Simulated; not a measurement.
Records of electronic-structure calculations.

```json
{"subject": "How W (Tungsten, Im-3m) expands on warming", "lattice_ang": [[-1.5772, 1.5772, 1.5772], [1.5772, -1.5772, 1.5772], [1.5772, 1.5772, -1.5772]], "atoms": [["W", 0.0, 0.0, 0.0]], "method": "DFT PBEsol, scalar-relativistic, plane waves, PAW; PAW set soft_1", "program": "unnamed code", "settings_of_one_run": "cutoff 487.2 eV, 20×20×20 k-mesh, Methfessel-Paxton occupations, smearing width 0.2 eV, search for lower states off, highest temperature 1200 K, 4×4×4 q-mesh, PAW set soft 1", "cost": "4 runs, 9 min in all on 8 threads of Arm Neoverse V1, shared host (the runs of this entry)", "notes": "The program’s warnings: thermal expansion settings. C_P at room temperature is 97 % of the classical 3R an atom. In this metal the study includes the electrons’ free energy, which adds a term that grows with temperature, so the heat capacities need not level off at 3R.", "results": {"settings_of_these_figures": "PBEsol, 487.2 eV, k 20×20×20, q 4×4×4", "volume_expansion_coefficient_at_298_k": "13.28 1e-6/K", "c_p_at_298_k": "24.14 J/mol-atom/K", "entropy_at_298_k": "32.95 J/mol-atom/K", "isothermal_bulk_modulus_at_298_k": "318.5 GPa", "grueneisen_parameter_at_298_k": "1.674", "volume_at_298_k": "15.76 Å³/atom", "principal_linear_expansion_coefficients_at_298_k": "4.425, 4.425, 4.425 1e-6/K"}}
```

[Logs are printed without paths, hosts, clocks, repeated set-up lines and the standing remarks that a program may print on its own settings, such as how far it seeks lower states.]

[Hosts, paths, dates, database ids (printed as entryN), source tags and the programs' standing remarks are cut or masked in the printed files.]

[A step with changed settings may run another functional than the one named; its input shows which.]
